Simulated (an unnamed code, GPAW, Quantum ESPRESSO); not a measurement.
# The valence band of SnS as photoemission sees it, part 6 of 8

Aim: the valence spectrum of SnS from He I to hard X-rays, and which orbitals make each feature.

What experiments report for this system:
- Spin–orbit splitting, Sn 3d core-level splitting (3d3/2 - 3d5/2): 8.5 eV (XPS, Al Kalpha; single crystal exfoliated in UHV; 300 K; atomic-like core-level splitting, not a band splitting). “Linear dichroism of the optical properties of SnS and SnSe van der Waals crystals”, 2024, arxiv:2409.17412.

unnamed code, Quantum ESPRESSO 7.5 and GPAW 26.7.0; DFT, PBE, plane-wave PAW, default files, scalar-relativistic (the session's first sound run).

So far. Step 5 (With PBEsol): At this level the gap is 0.74 eV on the path. Step 6 (Quantum ESPRESSO: self-consistent run): At this level the gap is 0.84 eV on the k-mesh of the self-consistent run, which can miss the band edges.

### 8. Projected DOS and spectra

Level of this step: DFT, PBE, plane waves, ultrasoft GBRV pseudopotentials, scalar-relativistic (Quantum ESPRESSO).

projwfc.x splits the states by atom and shell, which the spectra need, since each shell has its own cross section.

Input file projwfc.in:

```
&projwfc
  prefix = 'pes'
  outdir = './tmp'
  filpdos = 'pes'
  ngauss = 0
  degauss = 0.00735
  DeltaE = 0.05
  Emin = -21.29
  Emax = 20.71
/
```

Command:

```bash
> OMP_NUM_THREADS=1 mpirun -n 2 projwfc.x -nk 2 -in projwfc.in > projwfc.out
```

Log:

```text
[banner, memory and clock lines left out]
Program PROJWFC v.7.5 starts

          URL

     ./tmp/pes.save/

     IMPORTANT: XC functional enforced from input :
     Exchange-correlation= PBE
                           (   1   4   3   4   0   0   0)
     Any further DFT definition will be discarded
     Please, verify this is what you really want

     G-vector sticks info

     Gaussian broadening (read from input): ngauss,degauss=   0    0.007350

     Calling projwave ....

  Problem Sizes
  natomwfc =           52
  nbnd     =           60
  nkstot   =           90
  npwx     =         5608
  nkb      =          144

     Atomic states used for projection
     (read from pseudopotential files):

     state #   1: atom   1 (Sn ), wfc  1 (l=2 m= 1)
     state #   2: atom   1 (Sn ), wfc  1 (l=2 m= 2)
     state #   3: atom   1 (Sn ), wfc  1 (l=2 m= 3)
     state #   4: atom   1 (Sn ), wfc  1 (l=2 m= 4)
     state #   5: atom   1 (Sn ), wfc  1 (l=2 m= 5)
     state #   6: atom   1 (Sn ), wfc  2 (l=0 m= 1)
     state #   7: atom   1 (Sn ), wfc  3 (l=1 m= 1)
     state #   8: atom   1 (Sn ), wfc  3 (l=1 m= 2)
     state #   9: atom   1 (Sn ), wfc  3 (l=1 m= 3)
     state #  10: atom   2 (Sn ), wfc  1 (l=2 m= 1)
     state #  11: atom   2 (Sn ), wfc  1 (l=2 m= 2)
     state #  12: atom   2 (Sn ), wfc  1 (l=2 m= 3)
     state #  13: atom   2 (Sn ), wfc  1 (l=2 m= 4)
     state #  14: atom   2 (Sn ), wfc  1 (l=2 m= 5)
     state #  15: atom   2 (Sn ), wfc  2 (l=0 m= 1)
     state #  16: atom   2 (Sn ), wfc  3 (l=1 m= 1)
[...]
state #  29: atom   4 (Sn ), wfc  1 (l=2 m= 2)
     state #  30: atom   4 (Sn ), wfc  1 (l=2 m= 3)
     state #  31: atom   4 (Sn ), wfc  1 (l=2 m= 4)
     state #  32: atom   4 (Sn ), wfc  1 (l=2 m= 5)
     state #  33: atom   4 (Sn ), wfc  2 (l=0 m= 1)
     state #  34: atom   4 (Sn ), wfc  3 (l=1 m= 1)
     state #  35: atom   4 (Sn ), wfc  3 (l=1 m= 2)
     state #  36: atom   4 (Sn ), wfc  3 (l=1 m= 3)
     state #  37: atom   5 (S  ), wfc  1 (l=0 m= 1)
     state #  38: atom   5 (S  ), wfc  2 (l=1 m= 1)
     state #  39: atom   5 (S  ), wfc  2 (l=1 m= 2)
     state #  40: atom   5 (S  ), wfc  2 (l=1 m= 3)
     state #  41: atom   6 (S  ), wfc  1 (l=0 m= 1)
     state #  42: atom   6 (S  ), wfc  2 (l=1 m= 1)
     state #  43: atom   6 (S  ), wfc  2 (l=1 m= 2)
     state #  44: atom   6 (S  ), wfc  2 (l=1 m= 3)
     state #  45: atom   7 (S  ), wfc  1 (l=0 m= 1)
     state #  46: atom   7 (S  ), wfc  2 (l=1 m= 1)
     state #  47: atom   7 (S  ), wfc  2 (l=1 m= 2)
     state #  48: atom   7 (S  ), wfc  2 (l=1 m= 3)
     state #  49: atom   8 (S  ), wfc  1 (l=0 m= 1)
     state #  50: atom   8 (S  ), wfc  2 (l=1 m= 1)
     state #  51: atom   8 (S  ), wfc  2 (l=1 m= 2)
     state #  52: atom   8 (S  ), wfc  2 (l=1 m= 3)

 k =   0.0000000000  0.0000000000  0.0000000000
==== e(   1) =   -13.00201 eV ====
     psi = 0.209*[#   4]+0.209*[#  13]+0.209*[#  22]+0.209*[#  31]+0.035*[#   2]
          +0.035*[#  11]+0.035*[#  20]+0.035*[#  29]+0.004*[#   1]+0.004*[#  10]
          +0.004*[#  19]+0.004*[#  28]+0.001*[#  37]+0.001*[#  41]+0.001*[#  45]
          +0.001*[#  49]
    |psi|^2 = 1.000
==== e(   2) =   -12.98526 eV ====
     psi = 0.113*[#   4]+0.113*[#  13]+0.113*[#  22]+0.113*[#  31]+0.071*[#   1]
          +0.071*[#  10]+0.071*[#  19]+0.071*[#  28]+0.065*[#   2]+0.065*[#  11]
          +0.065*[#  20]+0.065*[#  29]
    |psi|^2 = 1.000
==== e(   3) =   -12.98061 eV ====
     psi = 0.188*[#   4]+0.188*[#  13]+0.188*[#  22]+0.188*[#  31]+0.043*[#   1]
          +0.043*[#  10]+0.043*[#  19]+0.043*[#  28]+0.018*[#   2]+0.018*[#  11]
          +0.018*[#  20]+0.018*[#  29]
    |psi|^2 = 1.000
==== e(   4) =   -12.97372 eV ====
     psi = 0.129*[#   1]+0.129*[#  10]+0.129*[#  19]+0.129*[#  28]+0.074*[#   4]
          +0.074*[#  13]+0.074*[#  22]+0.074*[#  31]+0.046*[#   2]+0.046*[#  11]
          +0.046*[#  20]+0.046*[#  29]
    |psi|^2 = 1.000
==== e(   5) =   -12.96909 eV ====
     psi = 0.224*[#   3]+0.224*[#  12]+0.224*[#  21]+0.224*[#  30]+0.026*[#   5]
          +0.026*[#  14]+0.026*[#  23]+0.026*[#  32]
    |psi|^2 = 1.000
==== e(   6) =   -12.96391 eV ====
     psi = 0.215*[#   3]+0.215*[#  12]+0.215*[#  21]+0.215*[#  30]+0.035*[#   5]
          +0.035*[#  14]+0.035*[#  23]+0.035*[#  32]
    |psi|^2 = 1.000
==== e(   7) =   -12.96314 eV ====
     psi = 0.237*[#   3]+0.237*[#  12]+0.237*[#  21]+0.237*[#  30]+0.013*[#   5]
          +0.013*[#  14]+0.013*[#  23]+0.013*[#  32]
    |psi|^2 = 1.000
==== e(   8) =   -12.95817 eV ====
     psi = 0.152*[#   3]+0.152*[#  12]+0.152*[#  21]+0.152*[#  30]+0.098*[#   5]
          +0.098*[#  14]+0.098*[#  23]+0.098*[#  32]
    |psi|^2 = 1.000
==== e(   9) =   -12.95684 eV ====
     psi = 0.156*[#   1]+0.156*[#  10]+0.156*[#  19]+0.156*[#  28]+0.092*[#   4]
          +0.092*[#  13]+0.092*[#  22]+0.092*[#  31]+0.001*[#  37]+0.001*[#  41]
          +0.001*[#  45]+0.001*[#  49]
    |psi|^2 = 1.000
==== e(  10) =   -12.95561 eV ====
     psi = 0.234*[#   1]+0.234*[#  10]+0.234*[#  19]+0.234*[#  28]+0.015*[#   2]
          +0.015*[#  11]+0.015*[#  20]+0.015*[#  29]
    |psi|^2 = 1.000
==== e(  11) =   -12.95217 eV ====
     psi = 0.152*[#   5]+0.152*[#  14]+0.152*[#  23]+0.152*[#  32]+0.098*[#   3]
          +0.098*[#  12]+0.098*[#  21]+0.098*[#  30]
    |psi|^2 = 1.000
==== e(  12) =   -12.94073 eV ====
     psi = 0.237*[#   5]+0.237*[#  14]+0.237*[#  23]+0.237*[#  32]+0.013*[#   3]
          +0.013*[#  12]+0.013*[#  21]+0.013*[#  30]
    |psi|^2 = 1.000
==== e(  13) =   -12.93827 eV ====
     psi = 0.193*[#   1]+0.193*[#  10]+0.193*[#  19]+0.193*[#  28]+0.033*[#   2]
          +0.033*[#  11]+0.033*[#  20]+0.033*[#  29]+0.024*[#   4]+0.024*[#  13]
          +0.024*[#  22]+0.024*[#  31]
    |psi|^2 = 1.000
==== e(  14) =   -12.93258 eV ====
     psi = 0.151*[#   4]+0.151*[#  13]+0.151*[#  22]+0.151*[#  31]+0.098*[#   1]
          +0.098*[#  10]+0.098*[#  19]+0.098*[#  28]
    |psi|^2 = 1.000
==== e(  15) =   -12.91127 eV ====
     psi = 0.199*[#   2]+0.199*[#  11]+0.199*[#  20]+0.199*[#  29]+0.039*[#   4]
          +0.039*[#  13]+0.039*[#  22]+0.039*[#  31]+0.012*[#   1]+0.012*[#  10]
          +0.012*[#  19]+0.012*[#  28]
    |psi|^2 = 1.000
==== e(  16) =   -12.91097 eV ====
     psi = 0.184*[#   2]+0.184*[#  11]+0.184*[#  20]+0.184*[#  29]+0.044*[#   4]
          +0.044*[#  13]+0.044*[#  22]+0.044*[#  31]+0.022*[#   1]+0.022*[#  10]
          +0.022*[#  19]+0.022*[#  28]
    |psi|^2 = 1.000
[...]
+0.024*[#  13]+0.024*[#  22]+0.024*[#  31]+0.023*[#   1]+0.023*[#  10]
          +0.023*[#  19]+0.023*[#  28]
[...]
+0.037*[#  13]+0.037*[#  22]+0.037*[#  31]+0.013*[#   1]+0.013*[#  10]
[...]
+0.003*[#   7]+0.003*[#  16]+0.003*[#  25]+0.003*[#  34]
[...]
+0.002*[#   7]+0.002*[#  16]+0.002*[#  25]+0.002*[#  34]
[...]
+0.003*[#  51]
[...]
+0.067*[#  18]+0.067*[#  27]+0.067*[#  36]
[...]
+0.055*[#  18]+0.055*[#  27]+0.055*[#  36]
[...]
+0.050*[#  18]+0.050*[#  27]+0.050*[#  36]
[...]
+0.001*[#  49]
[...]
+0.031*[#  18]+0.031*[#  27]+0.031*[#  36]
[...]
+0.002*[#  37]+0.002*[#  41]+0.002*[#  45]+0.002*[#  49]
[...]
+0.003*[#  39]+0.003*[#  43]+0.003*[#  47]+0.003*[#  51]
[...]
+0.012*[#   6]+0.012*[#  15]+0.012*[#  24]+0.012*[#  33]
[...]
+0.011*[#  51]
[...]
+0.049*[#  44]+0.049*[#  48]+0.049*[#  52]
[...]
+0.014*[#  43]+0.014*[#  47]+0.014*[#  51]
[...]
+0.001*[#  37]+0.001*[#  41]+0.001*[#  45]+0.001*[#  49]
[...]
+0.001*[#  38]+0.001*[#  42]+0.001*[#  46]+0.001*[#  50]
[...]
+0.003*[#  51]
[...]
+0.001*[#  49]
[...]
k =   0.0000000000  0.0000000000  0.3230272266
[...]
+0.001*[#  49]
[...]
+0.066*[#  20]+0.066*[#  29]
[...]
+0.019*[#  20]+0.019*[#  29]
[...]
+0.048*[#  20]+0.048*[#  29]
[...]
+0.015*[#  22]+0.015*[#  31]
[...]
+0.027*[#  22]+0.027*[#  31]
[...]
+0.001*[#  20]+0.001*[#  29]
[...]
+0.013*[#  19]+0.013*[#  28]
[...]
+0.001*[#  38]+0.001*[#  42]+0.001*[#  46]+0.001*[#  50]
[...]
+0.001*[#  31]
[...]
+0.005*[#   8]+0.005*[#  17]+0.005*[#  26]+0.005*[#  35]
[...]
+0.001*[#   7]+0.001*[#  16]+0.001*[#  25]+0.001*[#  34]
[...]
+0.005*[#  39]+0.005*[#  43]+0.005*[#  47]+0.005*[#  51]
[...]
+0.007*[#   7]+0.007*[#  16]+0.007*[#  25]+0.007*[#  34]
[...]
+0.005*[#   7]+0.005*[#  16]+0.005*[#  25]+0.005*[#  34]
[...]
+0.001*[#   6]+0.001*[#  15]+0.001*[#  24]+0.001*[#  33]
[...]
+0.002*[#  37]+0.002*[#  41]+0.002*[#  45]+0.002*[#  49]
[...]
+0.003*[#  50]
[...]
k =   0.0000000000  0.0000000000  0.6460544532
[...]
+0.001*[#  49]
[...]
psi = 0.002*[#   9]+0.002*[#  18]+0.002*[#  27]+0.002*[#  36]
[...]
k =   0.0000000000  0.0000000000  0.9690816797
[...]
+0.003*[#  50]
[...]
psi = 0.002*[#   9]+0.002*[#  18]+0.002*[#  27]+0.002*[#  36]
[...]
+0.002*[#  49]
[...]
psi = 0.002*[#   8]+0.002*[#  17]+0.002*[#  26]+0.002*[#  35]
[...]
psi = 0.002*[#   9]+0.002*[#  18]+0.002*[#  27]+0.002*[#  36]
[...]
k =   0.0000000000  0.0000000000 -1.2921089063
[...]
+0.006*[#  34]
[...]
+0.006*[#  34]
[...]
+0.026*[#  44]+0.026*[#  48]+0.026*[#  52]
[...]
psi = 0.002*[#   9]+0.002*[#  18]+0.002*[#  27]+0.002*[#  36]
[...]
psi = 0.002*[#   9]+0.002*[#  18]+0.002*[#  27]+0.002*[#  36]
[...]
+0.002*[#  26]+0.002*[#  34]+0.002*[#  35]
[...]
+0.002*[#  26]+0.002*[#  34]+0.002*[#  35]
[...]
k =   0.0000000000  0.2809129671  0.0000000000
[...]
+0.010*[#  30]
[...]
+0.072*[#  14]+0.072*[#  23]+0.072*[#  32]
[...]
+0.018*[#  32]
[...]
+0.003*[#  30]
[...]
psi = 0.136*[#   1]+0.136*[#  10]+0.136*[
[... cut ...]
#  43]+0.099*[#  47]+0.099*[#  51]+0.078*[#  38]
[...]
+0.008*[#  26]+0.008*[#  35]
[...]
+0.008*[#  26]+0.008*[#  35]
[...]
+0.008*[#  26]+0.008*[#  35]
[...]
+0.008*[#  26]+0.008*[#  35]
[...]
+0.004*[#  15]+0.004*[#  24]+0.004*[#  33]
[...]
+0.004*[#  15]+0.004*[#  24]+0.004*[#  33]
[...]
+0.004*[#  15]+0.004*[#  24]+0.004*[#  33]
[...]
+0.004*[#  15]+0.004*[#  24]+0.004*[#  33]
[...]
+0.006*[#  49]+0.006*[#  50]
[...]
+0.006*[#  49]+0.006*[#  50]
[...]
+0.006*[#  49]+0.006*[#  50]
[...]
+0.006*[#  49]+0.006*[#  50]
[...]
+0.001*[#  46]+0.001*[#  48]+0.001*[#  50]+0.001*[#  52]
[...]
+0.001*[#  46]+0.001*[#  48]+0.001*[#  50]+0.001*[#  52]
[...]
+0.001*[#  46]+0.001*[#  48]+0.001*[#  50]+0.001*[#  52]
[...]
+0.001*[#  46]+0.001*[#  48]+0.001*[#  50]+0.001*[#  52]
[...]
k =  -0.5000000000 -1.4045648357  0.6460544532
[...]
+0.001*[#  37]+0.001*[#  41]+0.001*[#  45]+0.001*[#  49]
[...]
+0.001*[#  37]+0.001*[#  41]+0.001*[#  45]+0.001*[#  49]
[...]
+0.001*[#  37]+0.001*[#  41]+0.001*[#  45]+0.001*[#  49]
[...]
+0.001*[#  37]+0.001*[#  41]+0.001*[#  45]+0.001*[#  49]
[...]
|psi|^2 = 1.000
==== e(  10) =   -12.94597 eV ====
     psi = 0.109*[#   4]+0.109*[#  13]+0.109*[#  22]+0.109*[#  31]+0.066*[#   1]
[...]
|psi|^2 = 1.000
==== e(  11) =   -12.94597 eV ====
     psi = 0.109*[#   4]+0.109*[#  13]+0.109*[#  22]+0.109*[#  31]+0.066*[#   1]
[...]
|psi|^2 = 1.000
==== e(  12) =   -12.94597 eV ====
     psi = 0.109*[#   4]+0.109*[#  13]+0.109*[#  22]+0.109*[#  31]+0.066*[#   1]
[...]
|psi|^2 = 1.000
==== e(  13) =   -12.92297 eV ====
     psi = 0.123*[#   1]+0.123*[#  10]+0.123*[#  19]+0.123*[#  28]+0.057*[#   5]
[...]
|psi|^2 = 1.000
==== e(  14) =   -12.92297 eV ====
     psi = 0.123*[#   1]+0.123*[#  10]+0.123*[#  19]+0.123*[#  28]+0.057*[#   5]
[...]
+0.036*[#  20]+0.036*[#  29]+0.017*[#   4]+0.017*[#  13]+0.017*[#  22]
          +0.017*[#  31]+0.016*[#   3]+0.016*[#  12]+0.016*[#  21]+0.016*[#  30]

    |psi|^2 = 1.000
==== e(  15) =   -12.92297 eV ====
     psi = 0.123*[#   1]+0.123*[#  10]+0.123*[#  19]+0.123*[#  28]+0.057*[#   5]
          +0.057*[#  14]+0.057*[#  23]+0.057*[#  32]+0.036*[#   2]+0.036*[#  11]
          +0.036*[#  20]+0.036*[#  29]+0.017*[#   4]+0.017*[#  13]+0.017*[#  22]
          +0.017*[#  31]+0.016*[#   3]+0.016*[#  12]+0.016*[#  21]+0.016*[#  30]

    |psi|^2 = 1.000
==== e(  16) =   -12.92297 eV ====
     psi = 0.123*[#   1]+0.123*[#  10]+0.123*[#  19]+0.123*[#  28]+0.057*[#   5]
          +0.057*[#  14]+0.057*[#  23]+0.057*[#  32]+0.036*[#   2]+0.036*[#  11]
          +0.036*[#  20]+0.036*[#  29]+0.017*[#   4]+0.017*[#  13]+0.017*[#  22]
          +0.017*[#  31]+0.016*[#   3]+0.016*[#  12]+0.016*[#  21]+0.016*[#  30]

    |psi|^2 = 1.000
==== e(  17) =   -12.88914 eV ====
     psi = 0.119*[#   2]+0.119*[#  11]+0.119*[#  20]+0.119*[#  29]+0.065*[#   4]
          +0.065*[#  13]+0.065*[#  22]+0.065*[#  31]+0.061*[#   5]+
```

Numbers from this step:

```yaml
gap_from_the_dos_mesh: 0.876 eV
share_of_occupied_states_in_no_projected_shell: 0.0034 of the occupied states in the window
```

[end of part 6 of 8]

[Logs are printed without paths, hosts, clocks, repeated set-up lines and the standing remarks that a program may print on its own settings, such as how far it seeks lower states.]

[Hosts, paths, dates, database ids (printed as entryN), source tags and the programs' standing remarks are cut or masked in the printed files.]

[Maps of the electrostatic potential energy from the unnamed code leave out the sawtooth potential of an applied field or a dipole correction, so their vacuum need not be flat; work functions include it.]

[Peak lists hold at most the 14 tallest peaks of each spectrum; further lines can be left out.]
